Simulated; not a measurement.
In doubt: masses and optical values from hybrid runs of this build are listed as unsure, which bears on the screening that GW takes from such a start; one-shot GW on d or f shells is unsure, so the values of those runs are not to be relied on.

Rows from a G0W0 calculation on Lu2CCl2 (layers cut from the bulk crystal) (G0W0 on HSE06, plane waves, PAW; 6×6×1 mesh, 210 empty bands, screening to 39 eV), in eV. Spin-orbit coupling is left out.

```csv
row,k,band,start,Σx,Σc at the solution,Vxc
A,Γ,c1,-1.773,-8.883,-3.972,-13.598
B,"(0.000, -0.500, 0.000)",c2,-0.604,-7.953,-3.734,-12.448
C,"(0.000, -0.500, 0.000)",c1,-4.516,-8.405,-3.178,-12.225
D,Γ,v1,-6.170,-19.010,2.115,-17.102
E,"(0.000, -0.500, 0.000)",v2,-6.814,-17.594,2.253,-15.515
F,"(0.000, -0.500, 0.000)",v1,-6.314,-18.736,2.216,-16.775
```

Question: Give the quasiparticle energies and the shift of each level.

The quasiparticle equation reads E = start + Σx + Σc(E) − Vxc.

```csv
row,E (eV),shift (eV)
A,-1.029,+0.743
B,0.157,+0.761
C,-3.875,+0.642
D,-5.963,+0.207
E,-6.640,+0.174
F,-6.059,+0.255
```

Limits: not at the basis limit; coarse mesh for a sheet; no spin-orbit coupling.

The run (G0W0, HSE06, Lu2CCl2, 5 atoms, k-mesh 6×6×1, cutoff 420 eV, 210 empty bands, screening cutoff 39 eV, contour deformation) took 5.6 min on 4 threads of Arm Neoverse V2, shared host.

[Paths, hosts, dates, memory and timing lines, banners, echoed tables and standing remarks are left out of the program output.]

[Logs are printed without paths, hosts, clocks, repeated set-up lines and the standing remarks that a program may print on its own settings, such as how far it seeks lower states.]

[Runs of the session that timed out or met a known fault of the program may be left out.]

[Cells called generated may have been cut or substituted from an entry of the Crystallography Open Database or the Materials Project.]

[Hosts, paths, dates, database ids (printed as entryN), source tags and the programs' standing remarks are cut or masked in the printed files.]
